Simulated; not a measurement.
# Angle-resolved view of the (001) face of MoSi2 (12-atom slab), part 2 of 4

How far below the vacuum do the levels of the (001) face of MoSi2 (12-atom slab) lie, and where along the normal do they sit?

DFT, PBE, plane-wave PAW, scalar-relativistic; PAW set soft_1.

So far, work function, upper face (eV): step 3 (relaxation) 4.49.

### 4. Bands by layer

This is the main run. States are solved along the surface zone's path and weighed by where they lie along the normal, since photoemission sees the top layers.

File input.yaml:

```yaml
crystal:
  lattice:
    - [3.2, 0.0, 0.0]
    - [0.0, 3.2, 0.0]
    - [0.0, 0.0, 30.417074]
  atoms:
    - { symbol: Si, position: [0.5, 0.5, 0.7341751523] }
    - { symbol: Mo, position: [1.0, 1.0, 0.6934121933] }
    - { symbol: Si, position: [0.5, 0.5, 0.6512594701] }
    - { symbol: Si, position: [1.0, 1.0, 0.6080307642] }
    - { symbol: Mo, position: [0.5, 0.5, 0.564610094] }
    - { symbol: Si, position: [1.0, 1.0, 0.521450551] }
    - { symbol: Si, position: [0.5, 0.5, 0.478549449] }
    - { symbol: Mo, position: [1.0, 1.0, 0.435389906] }
    - { symbol: Si, position: [0.5, 0.5, 0.3919692358] }
    - { symbol: Si, position: [1.0, 1.0, 0.3487405299] }
    - { symbol: Mo, position: [0.5, 0.5, 0.3065878067] }
    - { symbol: Si, position: [1.0, 1.0, 0.2658248477] }
kpoints:
  mp_grid: { grid: [12, 12, 1] }
scf:
  occupations: { method: fermi_dirac, width: 0.05 }
  n_extra_bands: 11
hamiltonian:
  xc: pbe
  pseudopotentials: { kind: paw, paw: { folder: soft_1 } }
output:
  forces: true
  write_potential: true
  volumetric_format: []
  dos:
    projected: true
    de: 0.05
    e_range: [-30, 12]
    method: { smearing: { sigma: 0.15, scheme: gaussian } }
  eigenstates:
    kpoints:
      - [0.5, 0.5, 0.0]
      - [0.46428571, 0.46428571, 0.0]
      - [0.42857143, 0.42857143, 0.0]
      - [0.39285714, 0.39285714, 0.0]
      - [0.35714286, 0.35714286, 0.0]
      - [0.32142857, 0.32142857, 0.0]
      # [... 26 more points ...]
      - [0.5, 0.4, 0.0]
      - [0.5, 0.45, 0.0]
    e_range: [-8.0, 4.0]
    unfold:
      supercell_matrix: [[1, 0, 0], [0, 1, 0], [0, 0, 1]]
      layers:
        axis: 3
        edges: [0.13432, 0.327664, 0.43816, 0.56184, 0.672335, 0.865679]
```

On the command line:

```sh
$ dft run input.yaml --threads 4 --pin off --max-ram 14336MiB --backend cpu --events-out ev --progress --plain --runs-dir out
```

Numbers of over 12 decimals in the logs are rounded to 6 here.

Log:

```text
[...]
Crystal: 12 atoms, lattice volume = 311.471 Å³
Basis set: ecut = 420 eV, 6117 PW (Γ), exchange–correlation on 48×48×432 points (8 copies of the dense FFT grid, shifted against one another)
Bands: 55, of which v1, the nominal top of the filled ones, is band 44 counted from 1 (43 counted from 0)
Symmetry: 16 space group operations
[...]
k-points: 28 of 144
[...]
SCF iter   1: F=—  HF=-24917.917892 eV  |F-HF|=—  |Δ(HF+E_count)|=         —  Δρ=5.69e-2  dr2=2.57e1  ethr=3.10e-3  ⟨swp⟩=12.1  Hψ=9372  notcnv=0  defer=7
[...]
SCF iter  13: F=-24913.647931 eV  HF=-24913.647931 eV  |F-HF|=8.04e-9  |Δ(HF+E_count)|=   1.67e-8  Δρ=7.08e-7  dr2=2.31e-9  ethr=1.14e-10  ⟨swp⟩=10.5  Hψ=11174  notcnv=0
SCF 1 converged in 13 iterations: F = -24913.647931 eV  dr2 = 2.31e-9
[...]
WARN: The output density's exchange-correlation potential varies sharply where the density is thin. Do not read a vacuum level from v_tot or v_xc, or from such a field of the output density. On a cell that repeats whose density bears no net charge and no dipole along the vacuum's axis use v_es (v_loc + v_h of the components); under efield.dipole_correction with no amplitude use v_es + v_field, which holds any externa [...]
SCF converged after 13 iterations
Free energy (F): -24913.647931 eV
[...]
Internal energy: -24913.627992 eV  (E = F + TS)
E sigma→0 (E₀):  -24913.637961 eV
Entropy (-TS):   -0.019939 eV (-1.662 meV/atom)
Fermi energy:    6.061517 eV
[...]
--- Forces (eV/Å), atoms counted from 1 ---
  atom   1  Si    -0.00000000     0.00000000     0.01983640
  atom   2  Mo    -0.00000000    -0.00000000     0.00196374
  atom   3  Si    -0.00000000     0.00000000    -0.03901589
  atom   4  Si    -0.00000000     0.00000000    -0.04439501
  atom   5  Mo    -0.00000000     0.00000000     0.08183641
  atom   6  Si    -0.00000000     0.00000000     0.31954845
  atom   7  Si     0.00000000     0.00000000    -0.31954845
  atom   8  Mo    -0.00000000     0.00000000    -0.08183641
  atom   9  Si    -0.00000000     0.00000000     0.04439501
  atom  10  Si    -0.00000000     0.00000000     0.03901589
  atom  11  Mo    -0.00000000     0.00000000    -0.00196374
  atom  12  Si    -0.00000000     0.00000000    -0.01983640
  max |Σ_I F_I| component: 6.59e-17 eV/Å
--- Band table (eV; the first three rows and the last of 28) ---
  k-point 0: bands = [... 40 lower, 6.4975, 6.4975, 6.5570, 6.5609, 6.6702, 6.7335, 7.1163, 7.2126, ... 7 higher]
  k-point 1: bands = [... 40 lower, 5.9254, 6.0970, 6.2094, 6.2712, 6.4374, 7.0609, 7.2469, 7.2625, ... 7 higher]
  k-point 2: bands = [... 40 lower, 5.2925, 5.5961, 5.6786, 5.7174, 6.4483, 6.9047, 7.1756, 7.6274, ... 7 higher]
  k-point 27: bands = [... 40 lower, 4.4795, 4.4795, 4.8427, 4.8427, 6.5485, 6.5485, 8.1011, 8.1011, ... 7 higher]
```

Elapsed: 48 s, on 4 threads of Intel Xeon at 2.50GHz (Skylake/Cascade Lake), shared host; peak memory 1 GiB; 3 min of CPU time.

This step gave:

* free energy: -24913.6479 eV
* energy at zero smearing: -24913.6380 eV
* smearing term TS: 0.01994 eV
* Fermi energy: 6.062 eV
* share of occupied states in no projected shell: 0.0152 of the occupied states in the window
* DOS at the Fermi level: 2.719 states/eV/cell
* work function, upper face: 4.465 eV
* work function, lower face: 4.465 eV

A(k,E), total over k along the path and E. Zero: Fermi level.

Ten even steps from '_' (0.2 eV⁻¹) to '@' (9.0 eV⁻¹), each cell a mean:
```
****++==--..::--======------==--::==::--::....--====##++**************
====++++::::--------::::::......----==::::==++--::::--++==============
____..--++++--::====++++========--------==--..________..--------..____
______....::::==......::==++++++==------::..______________....________
::::::::::::--::........::++@@++::::::------..____________....::--::::
______......__________..++++::++++::......::====----==++==--::..______
__________::--::....::++++::::::==**==------==++##**==::::--::________
......::--::....::::++**--::::::--==++--::::::::..::--..____::--......
++**++::........::****--------------++++--::..........--::..__..++**++
++====--==++==##%%++====++++**++++**##%%@@**============****==++====++
----==++##%%%%##****==++********##**++++##@@@@@@%%@@@@%%##****==------
::::--++++++++**++==++++========----::::::::--====------++**++**==::::
--====**++++----========**++++++==::--::....::::----------==**======--
##****==--::----::--++==::......----__..--::::::--::........==++++**##
....::::::::..::--++::____________::--::::--::......------====**--....
::::::::....::==++::________________::::::::--..____..----::....++--::
::----::::--==--......................::......::----::..________..--::
++--::--====--............::::::..............::::::----::::......--++
**==----::..__________________________..............______....::::==**
--==--::..........______________________..____________________..--++--
__..::..____________........__..............________________::----..__
____............__________________________::....::::::::::::..--..____
```
Columns: k along the path (Å⁻¹) from 0 to 3.35; rows upwards: E (eV) from -7.7 to 2.65.

A(k,E), top over k along the path and E. Zero: Fermi level.

Ten even steps from '_' (0.02 eV⁻¹) to '@' (2.10 eV⁻¹), each cell a mean:
```
****++--::....::----------------..--......__..==++++++++********++****
----====::::::::::----::::......----==::::==++--::::::------==--==----
____..::----::::****##**==================--..__________::::::::..____
______......::++::....::++******====------..______________....________
------------++..........::++@@++::::--==++++::________......::--------
____....::::..________..--++::++++........::****==++##%%##++--....____
________..--==--::..::--**::::::++++--::----==**####++==++**==..______
____..==++--..::::::==##--::..::--++**::::::..........____..--++..____
==++++::..______..==**----------::--==**::..........__..______..++++==
++==::::::::::--======::::::--::::--==**%%**++******++--::::::::--==++
::::::::--====--==++----::::::::::::::--==####**++****##++--==::....::
....::------**%%%%**++==::::::::::::::....::::--==--::::::::::--::....
==++++**####++====--::::==++++++----==--........::::::::::::::--==++==
@@@@##++--::::::....::::........::::..::==::..::::::........==++##@@@@
....::........__....______________..::::----::......::--++####**--....
........____..::::..________________..::::::::..____..--==--::..::....
..........::....__....::::::..::::::....____..::::::::..____________..
______..::::..........::::------::::..______..::::::::....____________
....__________________________________________......______________....
________________________________________________________________..____
________________________________________..________________..::::______
________....______________________________....::--========--..________
```
Columns: k along the path (Å⁻¹) from 0 to 3.35; rows upwards: E (eV) from -7.7 to 2.65.

A(k,E), middle over k along the path and E. Zero: Fermi level.

Ten even steps from '_' (0.03 eV⁻¹) to '@' (2.37 eV⁻¹), each cell a mean:
```
++====--::....--====--------==--::----==--....::----##==++++++++==++++
--======::..==--::::::..........::::==::::--==--::::--**--------==----
____..--++==::....::----::::::::::::..::::::..________..==------..____
______....::::..______..::--::--::....::..________________....________
::::::..................::==**==::..::..____________________....::::::
________..____________..==--..--++::............__________....________
______________......::++--::::::::++==::::::--==++==..________________
....__..________..::++--::::::::::::--::::::--::..::++::__________....
==++--::........::**++------==------==----::..______..==--......==++==
::::----==**++%%%%==========++====++**%%%%++::......--++##%%****--::::
======##@@%%@@##**++==--**####%%%%%%##****%%@@@@@@@@%%**++++**------==
::--++++======--::::::++++++++++--::------::--==------==++##==##++--::
::----::::......::::++++++========........::::::--------==**##::----::
==--::::::::::....==**==....__..----____......::::::....__..--==::--==
____::------::--==**::____________::::....::::......::::......==..____
__..--::....--++**..________________--......::..____..::..____..++..__
..==--::::======..__..____________....--..____::----::..________..==..
%%++------==--......________________......____..::::::--====--::::++%%
**==------..__________________________..::::::......____..::--======**
++++--::........________________________....____________________..++++
__::::..____________..................__....__________________..++::__
____::....::::::..______________________....__________________++::____
```
Columns: k along the path (Å⁻¹) from 0 to 3.35; rows upwards: E (eV) from -7.7 to 2.65.

Peaks of A(k,E) at the labelled points: for each region the eleven nearest the zero at most, each over 6 % of that point's highest, and the highest may be left out; weight and spread sum the levels within three half widths or 0.3 eV, so near peaks share levels. Peaks of the spectral function, the first 40 of 82 rows:

| point | weight on | E (eV) | A (1/eV) | weight near the peak | rms spread of levels (eV) |
| --- | --- | --- | --- | --- | --- |
| M | total | -5.78 | 9.425 | 6 | 0.182 |
| M | total | -4.92 | 4.791 | 2 | 0 |
| M | total | -3.56 | 12.58 | 6 | 0.027 |
| M | total | -2.46 | 4.913 | 2 | 0 |
| M | total | -1.76 | 6.487 | 4 | 0.104 |
| M | total | -1.6 | 6.653 | 6 | 0.236 |
| M | total | -1.24 | 5.338 | 4 | 0.182 |
| M | total | 0.48 | 4.447 | 2 | 0 |
| M | total | 2.06 | 5.373 | 6 | 0.195 |
| M | total | 2.46 | 9.008 | 6 | 0.195 |
| M | top | -6.16 | 0.31 | 0.288 | 0.254 |
| M | top | -5.78 | 0.366 | 0.248 | 0.192 |
| M | top | -4.92 | 0.545 | 0.225 | 0 |
| M | top | -3.56 | 3.732 | 1.817 | 0.031 |
| M | top | -2.46 | 0.634 | 0.226 | 0 |
| M | top | -1.6 | 1.805 | 1.174 | 0.173 |
| M | top | 0.48 | 1.069 | 0.486 | 0 |
| M | top | 2.06 | 1.008 | 1.304 | 0.175 |
| M | top | 2.44 | 2.153 | 1.304 | 0.175 |
| M | middle | -6.48 | 2.275 | 1.049 | 0.08 |
| M | middle | -5.78 | 3.944 | 1.873 | 0.077 |
| M | middle | -4.94 | 0.493 | 0.152 | 0 |
| M | middle | -3.54 | 2.029 | 0.929 | 0.015 |
| M | middle | -2.48 | 1.902 | 0.85 | 0 |
| M | middle | -1.78 | 0.72 | 0.301 | 0.098 |
| M | middle | -1.22 | 1.747 | 0.872 | 0.117 |
| M | middle | 0.48 | 0.915 | 0.409 | 0 |
| M | middle | 2.04 | 1.266 | 1.269 | 0.209 |
| M | middle | 2.46 | 1.797 | 1.269 | 0.209 |
| Γ | total | -5.36 | 2.708 | 2 | 0.143 |
| Γ | total | -3.24 | 5.62 | 4 | 0.153 |
| Γ | total | -2.36 | 6.31 | 7 | 0.259 |
| Γ | total | -1.98 | 9.372 | 6 | 0.192 |
| Γ | total | -1.38 | 5.22 | 2 | 0 |
| Γ | total | -0.56 | 4.859 | 2 | 0 |
| Γ | total | 0.5 | 10.72 | 6 | 0.088 |
| Γ | total | 1.1 | 5.6 | 5 | 0.283 |
| Γ | total | 1.42 | 5.578 | 4 | 0.169 |
| Γ | total | 2.46 | 5.133 | 3 | 0.129 |
| Γ | top | -5.62 | 0.922 | 0.682 | 0.143 |

The DOS has structure finer than the step of the table below, so its rows give means over 0.5 eV, whole bins alone (the curve runs from -15.0 to 2.73 eV). Peaks (eV: height): total -3.98: 7.31, -1.98: 16.1, -0.38: 7.36, 2.33: 11.3; Mo 4d -2.17: 9.14, -0.38: 5.01, 2.33: 7.41; Si 3p -5.78: 2.92, -3.98: 3.66, -1.88: 6.16, 0.62: 1.86; Si 3s -8.78: 2.57, -7.78: 1.98, -6.97: 1.29, -5.67: 0.811; Mo 5s -12.68: 0.300, -12.18: 0.316, -11.88: 0.302, -3.98: 0.291.

* holds the states left over by the projection beside any projected weight of its own. Table of DOS by E, zero at the Fermi level; means over each step; values in states/eV/cell:

| E (eV) | total | Mo 4d | Si 3p | Si 3s | Mo 5s | Mo 5p* |
| --- | --- | --- | --- | --- | --- | --- |
| -14.0 | 0 | 0 | 0 | 0 | 0 | 0 |
| -13.5 | 0.0137 | 4.5e-5 | 5.6e-4 | 0.00721 | 0.00575 | 3.9e-5 |
| -13.0 | 0.355 | 0.00174 | 0.0266 | 0.187 | 0.137 | 0.00174 |
| -12.5 | 0.813 | 0.00741 | 0.110 | 0.430 | 0.255 | 0.00762 |
| -12.0 | 1.22 | 0.0216 | 0.240 | 0.654 | 0.285 | 0.0194 |
| -11.5 | 1.44 | 0.0473 | 0.352 | 0.761 | 0.249 | 0.0291 |
| -11.0 | 1.42 | 0.0762 | 0.396 | 0.739 | 0.182 | 0.0313 |
| -10.5 | 1.84 | 0.134 | 0.544 | 0.930 | 0.188 | 0.0388 |
| -10.0 | 2.22 | 0.210 | 0.641 | 1.09 | 0.236 | 0.0431 |
| -9.5 | 3.19 | 0.381 | 0.867 | 1.63 | 0.245 | 0.0668 |
| -9.0 | 4.20 | 0.837 | 0.921 | 2.18 | 0.179 | 0.0809 |
| -8.5 | 3.49 | 0.624 | 0.888 | 1.79 | 0.109 | 0.0738 |
| -8.0 | 2.81 | 0.602 | 0.826 | 1.24 | 0.0916 | 0.0449 |
| -7.5 | 3.02 | 0.765 | 0.889 | 1.27 | 0.0604 | 0.0376 |
| -7.0 | 3.03 | 0.820 | 1.04 | 1.07 | 0.0596 | 0.0349 |
| -6.5 | 1.47 | 0.426 | 0.631 | 0.375 | 0.0270 | 0.0141 |
| -6.0 | 3.14 | 0.750 | 1.79 | 0.412 | 0.150 | 0.0437 |
| -5.5 | 3.95 | 0.966 | 2.19 | 0.566 | 0.162 | 0.0684 |
| -5.0 | 4.08 | 1.27 | 2.00 | 0.562 | 0.172 | 0.0695 |
| -4.5 | 4.92 | 1.63 | 2.39 | 0.638 | 0.167 | 0.0941 |
| -4.0 | 6.01 | 2.18 | 2.99 | 0.436 | 0.245 | 0.150 |
| -3.5 | 5.83 | 2.62 | 2.39 | 0.473 | 0.183 | 0.156 |
| -3.0 | 7.65 | 4.04 | 2.77 | 0.477 | 0.151 | 0.208 |
| -2.5 | 12.1 | 6.72 | 4.41 | 0.535 | 0.132 | 0.332 |
| -2.0 | 15.1 | 8.54 | 5.55 | 0.416 | 0.0939 | 0.482 |
| -1.5 | 6.45 | 3.70 | 2.28 | 0.248 | 0.0264 | 0.191 |
| -1.0 | 3.85 | 2.37 | 1.05 | 0.314 | 0.0139 | 0.0988 |
| -0.5 | 6.14 | 4.14 | 1.40 | 0.406 | 0.0220 | 0.170 |
| 0.0 | 3.92 | 2.35 | 1.14 | 0.282 | 0.0192 | 0.128 |
| 0.5 | 4.48 | 2.05 | 1.73 | 0.484 | 0.0557 | 0.162 |
| 1.0 | 3.17 | 1.25 | 1.39 | 0.369 | 0.0352 | 0.127 |
| 1.5 | 5.96 | 2.80 | 2.30 | 0.537 | 0.0568 | 0.254 |
| 2.0 | 8.19 | 4.94 | 2.12 | 0.681 | 0.0891 | 0.357 |

(Part 2 of 4 ends here.)

[Logs are printed without paths, hosts, clocks, repeated set-up lines and the standing remarks that a program may print on its own settings, such as how far it seeks lower states.]

[Hosts, paths, dates, database ids (printed as entryN), source tags and the programs' standing remarks are cut or masked in the printed files.]

[Maps of the electrostatic potential energy from the program leave out the sawtooth potential of an applied field or a dipole correction, so their vacuum need not be flat; work functions include it.]
